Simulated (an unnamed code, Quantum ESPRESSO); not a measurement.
# Optical response of a layer of Te2Mo (model structure)

A sheet has no bulk dielectric constant, so the results for Te2Mo (model structure) are given per area. The cell was made here by substitution or stacking, whether or not such a phase is known. The cell is first relaxed with the unnamed code.

Calculated with Quantum ESPRESSO 7.5; DFT, PBE, plane waves with norm-conserving potentials (PseudoDojo), scalar-relativistic, independent-particle optical response without local fields and without the non-local commutator.

This is a report of a sequence of runs, with most program output left out.

### Step 1. The structure

The cell holds 3 atoms: 2 Te and 1 Mo. Its edges and angles: a = 3.594 Å, b = 3.594 Å, c = 30.959 Å, α = 90.0°, β = 90.0°, γ = 120.0°. All Se replaced by Te in a single layer of MoSe2. Vacuum lies along c. The height across the vacuum is the one that the program set for its solve, not the one typed.

As a file:

```cif
data_structure
_symmetry_space_group_name_H-M 'P 1'
_symmetry_Int_Tables_number 1
_cell_length_a 3.5942
_cell_length_b 3.5942
_cell_length_c 30.9593
_cell_angle_alpha 90.000
_cell_angle_beta 90.000
_cell_angle_gamma 120.000
_cell_volume 346.35
loop_
_atom_site_label
_atom_site_type_symbol
_atom_site_fract_x
_atom_site_fract_y
_atom_site_fract_z
_atom_site_occupancy
Te1 Te 0.33333 0.66667 0.36966 1
Te2 Te 0.33333 0.66667 0.25404 1
Mo3 Mo 0.00000 0.00000 0.31185 1
```

### Step 2. Relaxation

Spectra hang on bond lengths, so the cell is first brought to its minimum.

This step: DFT, PBE, plane-wave PAW, default files, scalar-relativistic, relaxation (unnamed code).

input.yaml

```yaml
crystal:
  lattice:
    - [3.5941655863, -2.9e-09, 0.0]
    - [-1.7970827907, 3.1126387046, 0.0]
    - [0.0, 0.0, 19.30763106]
  atoms:
    - { symbol: Te, position: [0.3333333333, 0.6666666667, 0.59274755] }
    - { symbol: Te, position: [0.3333333333, 0.6666666667, 0.40734783] }
    - { symbol: Mo, position: [0.0, 0.0, 0.50004769] }
  periodic: [true, true, false]
kpoints:
  mp_grid: { grid: [7, 7, 1] }
scf:
  occupations: { method: fermi_dirac, width: 0.05 }
hamiltonian:
  xc: pbe
output:
  forces: true
  stress: true
relax:
  f_tol: 0.02
  max_steps: 50
  cell: {}
```

Launch:

```
dft run input.yaml --threads 4 --pin off --max-ram 8192MiB --backend cpu --events-out ev --progress --plain --runs-dir out
```

The job ended after 8.8 s (4 threads of Arm Neoverse V1, shared host; peak memory 0.61 GiB).

With the open boundary the program solves in a cell lengthened to 31.0 Å along the normal; volumes below are of that cell.

Relaxation path:

| step | energy less that of the first step (eV) | largest force component (eV/Å) | volume (Å³) |
| --- | --- | --- | --- |
| 1 | 0.0000 | 0.0505 | 346.35 |
| 2 | -0.0040 | 0.2303 | 336.80 |
| 3 | -0.0087 | 0.0131 | 338.65 |
| 4 | -0.0087 | 0.0003 | 338.82 |
| 5* | -0.0084 | 0.0003 | 338.82 |

Relaxation steps marked * repeat the geometry before them on a plane-wave basis chosen anew for their cell, so energy and pressure can jump there.

The run keeps the 12 symmetry operations that it works with, so distortions that break them were not tested.

| cell as run | before | after | change |
| --- | --- | --- | --- |
| a (Å) | 3.594 | 3.555 | -1.1 % |
| b (Å) | 3.594 | 3.555 | -1.1 % |

The atoms that moved most (Å, along periodic axes as changes of fractional coordinates times the final cell, across vacuum about the mean position):

| atom | dx | dy | dz | length |
| --- | --- | --- | --- | --- |
| Te2 | 0.000 | 0.000 | -0.018 | 0.018 |
| Te1 | 0.000 | 0.000 | 0.018 | 0.018 |

The relaxed structure:

```xyz
3
Lattice="3.5548 0.0000 0.0000 -1.7774 3.0786 0.0000 0.0000 0.0000 30.9593" Properties=species:S:1:pos:R:3
Te    0.0000    2.0524   11.4627
Te    0.0000    2.0524    7.8468
Mo    0.0000    0.0000    9.6547
```

The relaxation ends with a largest force component of 3.3e-4 eV/Å.

### Step 3. Ground state

First the ground state: is it a metal or has it a gap?

This step: DFT, PBE, plane waves with norm-conserving potentials (PseudoDojo), scalar-relativistic, ground state (Quantum ESPRESSO 7.5).

The cell differs from the one that the last finished run ended in (c 30.959 → 19.308 Å).

scf.in

```
&control
  calculation = 'scf'
  prefix = 'x'
  outdir = './tmp'
  pseudo_dir = './'
  verbosity = 'high'
/
&system
  ibrav = 0
  nat = 3
  ntyp = 2
  ecutwfc = 70
  occupations = 'smearing'
  smearing = 'fd'
  degauss = 0.003675
  nbnd = 27
/
&electrons
  conv_thr = 1e-09
  electron_maxstep = 100
/
ATOMIC_SPECIES
  Te 1.0 Te.upf
  Mo 1.0 Mo.upf
CELL_PARAMETERS angstrom
  3.554847923692 -0.000000002814 0.000000000000
  -1.777423959408 3.078588609914 0.000000000000
  0.000000000000 0.000000000000 19.307631060000
ATOMIC_POSITIONS crystal
  Te 0.333333333333 0.666666666667 0.593638925800
  Te 0.333333333333 0.666666666667 0.406361074200
  Mo 0.000000000000 0.000000000000 0.500000000000
K_POINTS automatic
  7 7 1 0 0 0
```

Launch:

```
mpirun -n 4 pw.x -nk 4 -in scf.in
```

This step gave:

| Quantity | Value |
| --- | --- |
| total energy | -560.0 Ry |
| gap on the k-mesh | 1.390 eV |
| direct gap on the mesh | 1.390 eV |

There is a gap, 1.39 eV on this mesh (points off the mesh can give less), so no carriers' term is needed.

### Step 4. Ground state with the final occupations

The ground state once more, with the occupations that the first run showed to fit.

scf.in: that of step 3 with these lines changed.

```diff
@@ -12,6 +12,3 @@
   ecutwfc = 70
-  occupations = 'smearing'
-  smearing = 'fd'
-  degauss = 0.003675
-  nbnd = 27
+  occupations = 'fixed'
 /
```

Launch:

```
mpirun -n 4 pw.x -nk 4 -in scf.in
```

### Step 5. Bands on the whole mesh, 18×18×1

The response needs many more empty bands than the density does.

This step: DFT, PBE, plane waves with norm-conserving potentials (PseudoDojo), scalar-relativistic, bands at fixed density (Quantum ESPRESSO 7.5).

nscf.in, as its differences from scf.in of step 4:

```diff
@@ -1,3 +1,3 @@
 &control
-  calculation = 'scf'
+  calculation = 'nscf'
   prefix = 'x'
@@ -5,3 +5,2 @@
   pseudo_dir = './'
-  verbosity = 'high'
 /
@@ -13,2 +12,5 @@
   occupations = 'fixed'
+  nbnd = 55
+  nosym = .true.
+  noinv = .true.
 /
@@ -17,2 +19,3 @@
   electron_maxstep = 100
+  diago_full_acc = .true.
 /
@@ -30,2 +33,2 @@
 K_POINTS automatic
-  7 7 1 0 0 0
+  18 18 1 0 0 0
```

Launch:

```
mpirun -n 4 pw.x -nk 4 -in nscf.in
```

### Step 6. Dielectric function

With the density converged, the vertical transitions are summed over the zone.

This step: DFT, PBE, plane waves with norm-conserving potentials (PseudoDojo), scalar-relativistic, independent-particle optical response without local fields and without the non-local commutator (Quantum ESPRESSO 7.5).

epsilon.in

```
&inputpp
  prefix = 'x'
  outdir = './tmp'
  calculation = 'eps'
/
&energy_grid
  smeartype = 'gauss'
  intersmear = 0.4
  wmin = 0.0
  wmax = 15
  nw = 500
/
```

Launch:

```
mpirun -n 4 epsilon.x -nk 4 -in epsilon.in
```

Numbers from this step:

```
static polarisability along x : 9.923 Å
strongest absorbance peak     : 3.111 eV
peak absorbance               : 17.13 %
```

The absorbance of the free sheet, E ∥ x or y has structure finer than the step of the table below, so its rows give means over 0.5 eV, whole bins alone (the curve runs from 0 to 15 eV). Peaks (eV: height): 3.10: 17.1, 4.87: 16.6, 8.57: 15.3.

Values under the direct gap are tails of Lorentzian lines. Table of absorbance of the free sheet, E ∥ x or y by photon energy; means over each step:

photon energy (eV), absorbance of the free sheet, E ∥ x or y (%) and a bar:
```
      0.5        0.2 
      1.0        1.8 ###
      1.5        6.8 ############
      2.0        9.9 ##################
      2.5       12.4 ######################
      3.0       16.7 ##############################
      3.5       16.2 #############################
      4.0       14.3 ##########################
      4.5       15.3 ###########################
      5.0       14.7 ##########################
      5.5        8.5 ###############
      6.0        6.8 ############
      6.5        6.6 ############
      7.0        6.5 ###########
      7.5        8.4 ###############
      8.0       11.8 #####################
      8.5       14.7 ##########################
      9.0       12.6 #######################
      9.5       11.0 ####################
     10.0        9.3 ################
     10.5        7.5 #############
     11.0        7.7 ##############
     11.5        6.2 ###########
     12.0        6.5 ###########
     12.5        6.2 ###########
     13.0        5.2 #########
     13.5        4.8 ########
     14.0        4.2 #######
     14.5        3.7 ######
```

The Im polarisability per area, E ∥ x or y has structure finer than the step of the table below, so its rows give means over 0.5 eV, whole bins alone (the curve runs from 0 to 15 eV). Peaks (eV: height): 1.74: 10.5, 2.92: 11.0, 8.57: 3.33.

Values under the direct gap are tails of Lorentzian lines. Table of Im polarisability per area, E ∥ x or y by photon energy; means over each step:

| photon energy (eV) | Im polarisability per area, E ∥ x or y (Å) |
| --- | --- |
| 0.5 | 0.569 |
| 1.0 | 2.80 |
| 1.5 | 7.52 |
| 2.0 | 8.78 |
| 2.5 | 8.92 |
| 3.0 | 10.7 |
| 3.5 | 8.80 |
| 4.0 | 6.60 |
| 4.5 | 6.33 |
| 5.0 | 5.52 |
| 5.5 | 2.69 |
| 6.0 | 1.92 |
| 6.5 | 1.72 |
| 7.0 | 1.57 |
| 7.5 | 1.93 |
| 8.0 | 2.64 |
| 8.5 | 3.22 |
| 9.0 | 2.54 |
| 9.5 | 2.06 |
| 10.0 | 1.62 |
| 10.5 | 1.22 |
| 11.0 | 1.20 |
| 11.5 | 0.905 |
| 12.0 | 0.911 |
| 12.5 | 0.835 |
| 13.0 | 0.671 |
| 13.5 | 0.588 |
| 14.0 | 0.490 |
| 14.5 | 0.420 |

The Re polarisability per area, E ∥ x or y by photon energy:

photon energy (eV), Re polarisability per area, E ∥ x or y (Å) and a bar from the least value:
```
      0.0        9.9 #########################
      0.5       10.5 ##########################
      1.0       12.4 ##############################
      1.5       12.1 #############################
      2.0        6.1 ##################
      2.5        6.5 ###################
      3.0        2.6 ###########
      3.5        0.0 #######
      4.0       -1.1 #####
      4.5       -1.1 #####
      5.0       -3.6 
      5.5       -2.9 #
      6.0       -1.9 ###
      6.5       -1.0 #####
      7.0       -0.7 #####
      7.5        0.1 #######
      8.0        0.0 #######
      8.5       -0.7 #####
      9.0       -1.6 ####
      9.5       -1.6 ####
     10.0       -1.8 ###
     10.5       -1.4 ####
     11.0       -1.4 ####
     11.5       -1.4 ####
     12.0       -1.2 #####
     12.5       -1.2 ####
     13.0       -1.2 ####
     13.5       -1.1 #####
     14.0       -1.0 #####
     14.5       -1.0 #####
     15.0       -0.9 #####
```

### Step 7. Results

| Quantity | Value |
| --- | --- |
| static polarisability along x | 9.92 Å |
| strongest absorbance peak | 3.11 eV |
| peak absorbance | 17.1 % |

What this shows: At this level (PBE, independent particles) the Te2Mo sheet has a static in-plane polarisability of 9.92 Å and absorbs 10.0 % of green light at normal incidence. In the base run the highest peak of the absorbance is 17.1 % of normally incident light, at 3.11 eV (E ∥ x, up to 15 eV). Excitons and phonon-assisted transitions are missing, and so are local fields; PBE gaps are as a rule too small, which pulls the onset down and the polarisability up. Spin-orbit coupling is left out although heavy atoms are present. epsilon.x leaves out the commutator of the non-local potential, so its intensities are off, as a rule too high. The sum runs over mesh points, so small or evenly spaced maxima can still be ripples of the mesh. In the base run the cell is 19.3 Å high, and the in-plane polarisability is (ε − 1) times that height over 4π; a run in another cell uses its own height.

[Machine, clock, banner and «Message from routine» lines are left out of the logs.]

[Logs are printed without paths, hosts, clocks, repeated set-up lines and the standing remarks that a program may print on its own settings, such as how far it seeks lower states.]

[Hosts, paths, dates, database ids (printed as entryN), source tags and the programs' standing remarks are cut or masked in the printed files.]
